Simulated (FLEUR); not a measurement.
# Magnetic state of CoTe from several starts, part 2 of 2

Does CoTe prefer parallel or opposed moments?

FLEUR MaX-R8.1; PBEsol with U = 3.5 eV on Co d; all-electron FLAPW, Dirac cores, scalar-relativistic bands.

So far, largest spin moment in the muffin-tin sphere (μB): step 2 (order 1, typed as ferro ++) 1.40.

The database entry behind the starting cell differs from later determinations by our own check (0.1 to 0.3 % short, probably kX units), so it need not match the best structure at ambient conditions.

## (3) Order 2, typed as antiferro q=(0,1/2,0) +--+

An opposed order shows whether neighbours prefer unlike signs.

The cell is doubled to 8 atoms to hold this order. The mesh is halved along the doubled vector, so that both cells sample the same points. The k list default-1 (kpts.xml, not shown) is a Γ-centred 6×3×6 mesh.

Input file inp.xml:

```
<?xml version="1.0" encoding="UTF-8" standalone="no"?>
<fleurInput fleurInputVersion="0.39">
   <comment>
      CoTe
   </comment>
   <calculationSetup>
      <cutoffs Kmax="3.6" Gmax="10.8" GmaxXC="10.8" numbands="0"/>
      <scfLoop itmax="130" minDistance="0.0001" maxIterBroyd="15" imix="Anderson" alpha="0.05" precondParam="0.0" spinf="2.0" sdNocoIR="T"/>
      <coreElectrons ctail="T" frcor="F" kcrel="0" coretail_lmax="0"/>
      <xcFunctional name="PBEs" relativisticCorrections="F"/>
      <magnetism jspins="2"/>
      <soc l_soc="F" theta="0.0" phi="0.0" spav="F"/>
      <expertModes spex="0" secvar="F"/>
      <geometryOptimization l_f="F" forcealpha="1.0" forcemix="BFGS" epsdisp="0.00001" epsforce="0.00001"/>
      <ldaU l_linMix="F" mixParam="0.05" spinf="1.0"/>
   </calculationSetup>
   <cell>
      <bzIntegration valenceElectrons="132.0" mode="hist" fermiSmearingEnergy="0.00293995">
         <kPointListSelection listName="default-1"/>
         <xi:include xmlns:xi="http://www.w3.org/2001/XInclude" href="kpts.xml"> </xi:include>
      </bzIntegration>
      <xi:include xmlns:xi="http://www.w3.org/2001/XInclude" href="sym.xml"> </xi:include>
      <bulkLattice scale="1.0">
         <bravaisMatrix>
            <row-1>    7.3434757201955998     0.0000000000000000     0.0000000000000000</row-1>
            <row-2>   -7.3434757201955998    12.7192730515033130     0.0000000000000000</row-2>
            <row-3>    0.0000000000000000     0.0000000000000000    10.1289320278560009</row-3>
         </bravaisMatrix>
      </bulkLattice>
   </cell>
   <atomSpecies>
      <species name="Cobalt (Co3.000" element="Co" atomicNumber="27">
         <mtSphere radius="2.41" gridPoints="797" logIncrement="0.015"/>
         <atomicCutoffs lmax="10" lnonsphr="8"/>
         <electronConfig flipSpins="F">
            <coreConfig>(1s1/2) (2s1/2) (2p1/2) (2p3/2)</coreConfig>
            <valenceConfig>(3s1/2) (3p1/2) (3p3/2) (4s1/2) (3d3/2) (3d5/2)</valenceConfig>
            <stateOccupation state="(3d3/2)" spinUp="2.0" spinDown="0.8"/>
            <stateOccupation state="(3d5/2)" spinUp="3.0" spinDown="1.2"/>
         </electronConfig>
         <energyParameters s="4" p="4" d="3" f="4"/>
         <ldaU l="2" U="3.5" J="0.0" l_amf="F"/>
         <lo type="SCLO" l="0" n="3" eDeriv="0"/>
         <lo type="SCLO" l="1" n="3" eDeriv="0"/>
      </species>
      <species name="Cobalt (Co-3.000" element="Co" atomicNumber="27">
         <mtSphere radius="2.41" gridPoints="797" logIncrement="0.015"/>
         <atomicCutoffs lmax="10" lnonsphr="8"/>
         <electronConfig flipSpins="F">
            <coreConfig>(1s1/2) (2s1/2) (2p1/2) (2p3/2)</coreConfig>
            <valenceConfig>(3s1/2) (3p1/2) (3p3/2) (4s1/2) (3d3/2) (3d5/2)</valenceConfig>
            <stateOccupation state="(3d3/2)" spinUp="0.8" spinDown="2.0"/>
            <stateOccupation state="(3d5/2)" spinUp="1.2" spinDown="3.0"/>
         </electronConfig>
         <energyParameters s="4" p="4" d="3" f="4"/>
         <ldaU l="2" U="3.5" J="0.0" l_amf="F"/>
         <lo type="SCLO" l="0" n="3" eDeriv="0"/>
         <lo type="SCLO" l="1" n="3" eDeriv="0"/>
      </species>
      <species name="Tellurium (Te)" element="Te" atomicNumber="52">
         <mtSphere radius="2.41" gridPoints="797" logIncrement="0.016"/>
         <atomicCutoffs lmax="10" lnonsphr="8"/>
         <electronConfig flipSpins="F">
            <coreConfig>(1s1/2) (2s1/2) (2p1/2) (2p3/2) (3s1/2) (3p1/2) (3p3/2) (4s1/2) (3d3/2) (3d5/2) (4p1/2) (4p3/2)</coreConfig>
            <valenceConfig>(5s1/2) (4d3/2) (4d5/2) (5p1/2) (5p3/2)</valenceConfig>
            <stateOccupation state="(5p1/2)" spinUp="0.666667" spinDown="0.666667"/>
            <stateOccupation state="(5p3/2)" spinUp="1.333333" spinDown="1.333333"/>
         </electronConfig>
         <energyParameters s="5" p="5" d="5" f="4"/>
         <lo type="SCLO" l="2" n="4" eDeriv="0"/>
      </species>
   </atomSpecies>
   <atomGroups>
      <atomGroup species="Cobalt (Co3.000">
         <relPos label="                   1">.0000000000 .0000000000 .0000000000</relPos>
         <relPos label="                   4">.0000000000 1.000/2.000 1.000/2.000</relPos>
         <force calculate="T" relaxXYZ="TTT"/>
      </atomGroup>
      <atomGroup species="Cobalt (Co-3.000">
         <relPos label="                   2">.0000000000 1.000/2.000 .0000000000</relPos>
         <relPos label="                   3">.0000000000 .0000000000 1.000/2.000</relPos>
         <force calculate="T" relaxXYZ="TTT"/>
      </atomGroup>
      <atomGroup species="Tellurium (Te)">
         <relPos label="                   5">1.000/3.000 1.000/3.000 1.000/4.000</relPos>
         <relPos label="                   6">1.000/3.000 -1.000/6.000 1.000/4.000</relPos>
         <relPos label="                   7">-1.000/3.000 1.000/6.000 -1.000/4.000</relPos>
         <relPos label="                   8">-1.000/3.000 -1.000/3.000 -1.000/4.000</relPos>
         <force calculate="T" relaxXYZ="TTT"/>
      </atomGroup>
   </atomGroups>
   <output dos="F" band="F" slice="F">
      <bandDOS minEnergy="-.5*Htr" maxEnergy="0.5*Htr" sigma="0.015" storeEVData="T"/>
      <plotting iplot="0" polar="F">
         <plot TwoD="T" vec1="  1.0  0.0  0.0" vec2="  0.0  1.0  0.0" vec3="  0.0  0.0  1.0" zero="  0.0  0.0  0.0" file="plot"/>
      </plotting>
      <moessbauerParams electricFieldGradient="F" isomerShift="F" coreHyperfine="F" valenceHyperfine="F"/>
   </output>
</fleurInput>
```

Input file crystal.txt:

```
CoTe
&input film=F cartesian=F /
3.88600000000  0.00000000000  0.00000000000
-3.88600000000  6.73074943820  0.00000000000
0.00000000000  0.00000000000  5.36000000000
1.8897261246
1.0 1.0 1.0

8
27 0.00000000000  0.00000000000  0.00000000000 : 3.000
27 0.00000000000  0.50000000000  0.00000000000 : -3.000
27 0.00000000000  0.00000000000  0.50000000000 : -3.000
27 0.00000000000  0.50000000000  0.50000000000 : 3.000
52 0.33333333338  0.33333333338  0.25000000000
52 0.33333333338  0.83333333338  0.25000000000
52 0.66666666662  0.16666666662  0.75000000000
52 0.66666666662  0.66666666662  0.75000000000

&kpt div1=6 div2=3 div3=6 gamma=T /
```

On the command line:

```
OMP_NUM_THREADS=1 inpgen -f crystal.txt > inpgen.log  # inp.xml is then edited as shown
OMP_NUM_THREADS=1 mpirun -n 4 fleur_MPI > fleur.log
```

The log of the run:

```text
[banner, memory and clock lines left out]
Welcome to FLEUR        (www.flapw.de)
      MaX-Release 8.1          (www.max-centre.eu)

 ========== k-point set info ==========
 Selected k-point list: default-1
 k-point list type: mesh
 6 x 3 x 6
 Number of k points: 40

 ------------Calculation Setup---------------------------
 Number of PE/node        :            4
 Number of OMP-threads    :            1
 k-points in parallel     :            4
 pe's per k-point         :            1
 No of k-point loops      :           10
 Eigenvalue solver        :       lapack
 Number of basis functions:          856
 Approximate size of matrices (H+S) per k-point:         0.011 GB
 no density matrix found ... skipping LDA+U
 Reset of history
 Iteration:     1   Distance:      40.67395399 me/bohr^3
 Iteration:     2   Distance:      36.57784894 me/bohr^3
 Iteration:     3   Distance:      31.43485889 me/bohr^3
 Iteration:     4   Distance:      25.36302863 me/bohr^3
 Iteration:     5   Distance:      15.97944666 me/bohr^3
 Iteration:     6   Distance:       5.91211333 me/bohr^3
 Iteration:     7   Distance:       3.81703104 me/bohr^3
 Iteration:     8   Distance:       1.89031142 me/bohr^3
 Iteration:     9   Distance:       1.52833750 me/bohr^3
 Iteration:    10   Distance:       1.11396801 me/bohr^3
[... 18 iterations left out ...]
 Iteration:    29   Distance:       0.00146629 me/bohr^3
 Iteration:    30   Distance:       0.00081056 me/bohr^3
 Iteration:    31   Distance:       0.00075212 me/bohr^3
 Iteration:    32   Distance:       0.00056526 me/bohr^3
 Iteration:    33   Distance:       0.00054388 me/bohr^3
 Iteration:    34   Distance:       0.00032513 me/bohr^3
 Iteration:    35   Distance:       0.00031186 me/bohr^3
 Iteration:    36   Distance:       0.00022727 me/bohr^3
 Iteration:    37   Distance:       0.00012324 me/bohr^3
 Iteration:    38   Distance:       0.00009658 me/bohr^3

 ********************************************************************
 Run finished successfully
 Stop message:
   all done
 ********************************************************************

--- out.xml (last complete iteration) ---
<iteration numberForCurrentRun="   38" overallNumber="   38">
         [... left out ...]
         <bandgap value="0.0000000059" units="eV"/>
         <sumValenceSingleParticleEnergies value="-93.2842567059" units="Htr"/>
         <FermiEnergy value="0.3705959450" units="Htr"/>
         <valenceDensity>
            <mtCharges spin="1">
               <mtCharge atomType="1" total="8.9348531" s="1.2030114" p="3.2227504" d="4.4918722" f="0.0141781"/>
               <mtCharge atomType="2" total="7.4597486" s="1.1886737" p="3.2216050" d="3.0319672" f="0.0141862"/>
               <mtCharge atomType="3" total="6.7317419" s="0.6856282" p="1.0050797" d="5.0234194" f="0.0143975"/>
            </mtCharges>
            <mtCharges spin="2">
               <mtCharge atomType="1" total="7.4597486" s="1.1886737" p="3.2216050" d="3.0319672" f="0.0141862"/>
               <mtCharge atomType="2" total="8.9348531" s="1.2030114" p="3.2227504" d="4.4918722" f="0.0141781"/>
               <mtCharge atomType="3" total="6.7317419" s="0.6856282" p="1.0050797" d="5.0234194" f="0.0143975"/>
            </mtCharges>
            <spinDependentCharge spin="1" total="66.0000000" interstitial="6.2838290" mtSpheres="59.7161710"/>
            <spinDependentCharge spin="2" total="66.0000000" interstitial="6.2838290" mtSpheres="59.7161710"/>
            <totalCharge value="132.0000000000"/>
         </valenceDensity>
         [... left out ...]
         <magneticMomentsInMTSpheres units="muBohr">
            <globalMagMoment atomType="1" vec="0.00000   0.00000   1.47510"/>
            <localMagMoment atomType="1" vec="0.00000   0.00000   1.47510"/>
            <globalMagMoment atomType="2" vec="0.00000   0.00000  -1.47510"/>
            <localMagMoment atomType="2" vec="0.00000   0.00000  -1.47510"/>
            <globalMagMoment atomType="3" vec="0.00000   0.00000   0.00000"/>
            <localMagMoment atomType="3" vec="0.00000   0.00000   0.00000"/>
         </magneticMomentsInMTSpheres>
         [... left out ...]
         <totalEnergy value="   -32744.7713344208" units="Htr">
            <sumOfEigenvalues value="   -19677.8199402444">
               <coreElectrons value="-19584.5356835385"/>
               <valenceElectrons value="-93.2842567059"/>
            </sumOfEigenvalues>
            <densityCoulombPotentialIntegral value="-52847.6620607004"/>
            <densityEffectivePotentialIntegral value="-54066.1166694194"/>
            <chargeDenXCDenIntegral value="-927.4520963680"/>
            <FockExchangeEnergyValence value="0.0000000000"/>
            <FockExchangeEnergyCore value="0.0000000000"/>
         [... left out ...]
            <dftUCorrection value="-1.6250422755"/>
            <tkbTimesEntropy value="0.0017420423"/>
            <freeEnergy value="-32744.7730764630"/>
            <extrapolationTo0K value="-32744.7722054419"/>
         </totalEnergy>
         [... left out ...]
         <ldaUDensityMatrixConvergence>
            <distance spin="1" distance="0.000009"/>
            <distance spin="2" distance="0.000009"/>
         </ldaUDensityMatrixConvergence>
         <densityConvergence units="me/bohr^3">
            <chargeDensity spin="1" distance="0.0000617280"/>
            <chargeDensity spin="2" distance="0.0000618560"/>
            <overallChargeDensity distance="0.0000965815"/>
            <spinDensity distance="0.0000771042"/>
         </densityConvergence>
      </iteration>
```

Wall time 9.1 min (4 MPI ranks of Intel Xeon 6975P-C (Granite Rapids), shared host); peak memory 0.74 GiB; 36 min of CPU time.

Spin moment in the muffin-tin sphere by atom:

| atom | spin moment in the muffin-tin sphere (μB) |
| --- | --- |
| Co1 | 1.48 |
| Co2 | -1.48 |
| Co3 | -1.48 |
| Co4 | 1.48 |
| Te5 | 0.00 |
| Te6 | 0.00 |
| Te7 | 0.00 |
| Te8 | 0.00 |

Numbers from this step:

| Item | Value |
| --- | --- |
| free energy | -891030.6677 eV |
| program's band gap on this mesh (in a metal only a level spacing) | 5.90e-9 eV |
| magnetization | 0 μB |
| final state | antiferromagnetic |

It lies 2.05 meV a seeded atom over the first start, and its largest moment is 1.48 μB against 1.40 μB.

## (4) Order 3, typed as antiferro q=(0,1/2,1/2) +-+-

An opposed order shows whether neighbours prefer unlike signs.

The cell is doubled to 8 atoms to hold this order. The mesh is halved along the doubled vector, so that both cells sample the same points.

inp.xml, as its differences from that of step 3:

```diff
@@ -26,3 +26,3 @@
             <row-2>   -7.3434757201955998    12.7192730515033130     0.0000000000000000</row-2>
-            <row-3>    0.0000000000000000     0.0000000000000000    10.1289320278560009</row-3>
+            <row-3>   -3.6717378600977999     6.3596365257516565    10.1289320278560009</row-3>
          </bravaisMatrix>
@@ -75,3 +75,3 @@
          <relPos label="                   1">.0000000000 .0000000000 .0000000000</relPos>
-         <relPos label="                   4">.0000000000 1.000/2.000 1.000/2.000</relPos>
+         <relPos label="                   3">.0000000000 -1.000/4.000 1.000/2.000</relPos>
          <force calculate="T" relaxXYZ="TTT"/>
@@ -80,3 +80,3 @@
          <relPos label="                   2">.0000000000 1.000/2.000 .0000000000</relPos>
-         <relPos label="                   3">.0000000000 .0000000000 1.000/2.000</relPos>
+         <relPos label="                   4">.0000000000 1.000/4.000 1.000/2.000</relPos>
          <force calculate="T" relaxXYZ="TTT"/>
@@ -84,6 +84,12 @@
       <atomGroup species="Tellurium (Te)">
-         <relPos label="                   5">1.000/3.000 1.000/3.000 1.000/4.000</relPos>
-         <relPos label="                   6">1.000/3.000 -1.000/6.000 1.000/4.000</relPos>
-         <relPos label="                   7">-1.000/3.000 1.000/6.000 -1.000/4.000</relPos>
-         <relPos label="                   8">-1.000/3.000 -1.000/3.000 -1.000/4.000</relPos>
+         <relPos label="                   5">1.000/3.000 5.000/24.000 1.000/4.000</relPos>
+         <force calculate="T" relaxXYZ="TTT"/>
+      </atomGroup>
+      <atomGroup species="Tellurium (Te)">
+         <relPos label="                   6">1.000/3.000 -7.000/24.000 1.000/4.000</relPos>
+         <force calculate="T" relaxXYZ="TTT"/>
+      </atomGroup>
+      <atomGroup species="Tellurium (Te)">
+         <relPos label="                   7">-1.000/3.000 -5.000/24.000 -1.000/4.000</relPos>
+         <relPos label="                   8">-1.000/3.000 7.000/24.000 -1.000/4.000</relPos>
          <force calculate="T" relaxXYZ="TTT"/>
```

Input file crystal.txt:

```
CoTe
&input film=F cartesian=F /
3.88600000000  0.00000000000  0.00000000000
-3.88600000000  6.73074943820  0.00000000000
-1.94300000000  3.36537471910  5.36000000000
1.8897261246
1.0 1.0 1.0

8
27 0.00000000000  0.00000000000  0.00000000000 : 3.000
27 0.00000000000  0.50000000000  0.00000000000 : -3.000
27 0.00000000000  0.75000000000  0.50000000000 : 3.000
27 0.00000000000  0.25000000000  0.50000000000 : -3.000
52 0.33333333330  0.20833333330  0.25000000000
52 0.33333333330  0.70833333330  0.25000000000
52 0.66666666660  0.79166666660  0.75000000000
52 0.66666666660  0.29166666660  0.75000000000

&kpt div1=6 div2=3 div3=6 gamma=T /
```

The log of the run:

```text
[banner, memory and clock lines left out]
Welcome to FLEUR        (www.flapw.de)
      MaX-Release 8.1          (www.max-centre.eu)

 ========== k-point set info ==========
 Selected k-point list: default-1
 k-point list type: mesh
 6 x 3 x 6
 Number of k points: 40

 [... set-up left out ...]
 no density matrix found ... skipping LDA+U
 Reset of history
 Iteration:     1   Distance:      41.11700915 me/bohr^3
 Iteration:     2   Distance:      37.30885479 me/bohr^3
 Iteration:     3   Distance:      31.60051611 me/bohr^3
 Iteration:     4   Distance:      25.09840802 me/bohr^3
[...]
[... left out ...]
            <freeEnergy value="-32744.7673963818"/>
            <extrapolationTo0K value="-32744.7661644342"/>
         </totalEnergy>
         [... left out ...]
         <ldaUDensityMatrixConvergence>
            <distance spin="1" distance="0.000010"/>
            <distance spin="2" distance="0.000009"/>
         </ldaUDensityMatrixConvergence>
         <densityConvergence units="me/bohr^3">
            <chargeDensity spin="1" distance="0.0000684366"/>
            <chargeDensity spin="2" distance="0.0000609444"/>
            <overallChargeDensity distance="0.0000923738"/>
            <spinDensity distance="0.0000908991"/>
         </densityConvergence>
      </iteration>
```

Run time: 20 min. Hardware: 4 MPI ranks; peak memory 1.1 GiB; 80 min of CPU time.

Spin moment in the muffin-tin sphere by atom:

| atom | spin moment in the muffin-tin sphere (μB) |
| --- | --- |
| Co1 | 1.47 |
| Co2 | -1.47 |
| Co3 | 1.47 |
| Co4 | -1.47 |
| Te5 | 0.09 |
| Te6 | -0.09 |
| Te7 | 0.00 |
| Te8 | 0.00 |

This step gave:

| Property | Result |
| --- | --- |
| free energy | -891030.5132 eV |
| program's band gap on this mesh (in a metal only a level spacing) | 2.44e-4 eV |
| magnetization | 0 μB |
| final state | antiferromagnetic |

It lies 40.7 meV a seeded atom over the first start, and its largest moment is 1.47 μB against 1.40 μB.

## (5) The states side by side

Free energies are divided by the number of seeded atoms, so that cells of unlike size compare. Wavevectors q in the names are fractions of the primitive cell's reciprocal vectors.

Orders:

| start | final state | typed order kept | energy over the lowest (meV a seeded atom) | largest sphere moment (μB) | net moment (μB a primitive cell) | mesh matched | CPU time (s) |
| --- | --- | --- | --- | --- | --- | --- | --- |
| ferro ++ | ferromagnetic, with opposed induced moments | yes | 0 | 1.403 | 2.387 | yes | 233.7 |
| antiferro q=(0,1/2,0) +--+ | antiferromagnetic | yes | 2.049 | 1.475 | 0 | yes | 2177 |
| antiferro q=(0,1/2,1/2) +-+- | antiferromagnetic | yes | 40.69 | 1.47 | 0 | yes | 4800 |

## (6) Outcome

```json
{
 "lowest state found": "ferromagnetic (typed ferro ++)",
 "largest site spin moment": "1.40 μB",
 "next finished state": "antiferromagnetic, 2.05 meV a seeded atom higher"
}
```

The lowest state found is ferromagnetic, reached from the start ferro ++, with moments up to 1.40 μB. The two lowest states lie so close that the mesh, the functional or spin–orbit coupling could swap them. This is the lowest of 3 finished starts, no proof of the ground state.

[Logs and program files are shortened in this print: banners, set-up blocks, solver, clock and traceback lines can be left out without a mark of their own.]

[Logs are printed without paths, hosts, clocks, repeated set-up lines and the standing remarks that a program may print on its own settings, such as how far it seeks lower states.]

[Hosts, paths, dates, database ids (printed as entryN), source tags and the programs' standing remarks are cut or masked in the printed files.]

[Where a cell is said to come from a database of computed structures, the database is the Materials Project.]
